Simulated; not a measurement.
## Cs2P3 (Fmmm): relaxation for a chemical potential

It takes space group Fmmm (No. 69, orthorhombic). Conventional cell: a = 9.498 Å, b = 10.085 Å, c = 15.161 Å, α = 90.00°, β = 90.00°, γ = 90.00°. Nearest to Cs lie 8 P at 3.74 to 3.83 Å. Cs has 10 P at 3.59 to 3.77 Å nearest. Nearest to P lie 4 P at 2.15 to 3.74 Å and 6 Cs at 3.59 to 3.77 Å. P has 4 P at 2.16 to 3.74 Å and 6 Cs at 3.60 to 3.83 Å nearest. Farther neighbours are not listed.

```
method                                                  : plane-wave PAW DFT, r2SCAN; relaxation of a reference phase for chemical potentials; PAW set soft_1
program                                                 : unnamed code
settings                                                : cutoff 500 eV, 4×4×4 k-mesh, smearing width 0.01 eV, PAW set soft 1
cost                                                    : 1 run, 31 s in all on 4 threads of Arm Neoverse V2, shared host (the runs of this entry)
formation energy from Cs (bcc) and P (black phosphorus) : -0.613 eV/atom
volume per atom, start and end                          : 36.25 and 36.30 Å³
cell vectors at the end, lengths                        : 9.104, 8.945, 6.927 Å
```

The cell grew by 0.2 % in volume. From the first step to the last the energy fell by 0.002 eV, across changes of basis, and the largest move was 0.007 Å (Cs3 and 1 other atom alike).

[Logs are printed without paths, hosts, clocks, repeated set-up lines and the standing remarks that a program may print on its own settings, such as how far it seeks lower states.]

[Hosts, paths, dates, database ids (printed as entryN), source tags and the programs' standing remarks are cut or masked in the printed files.]
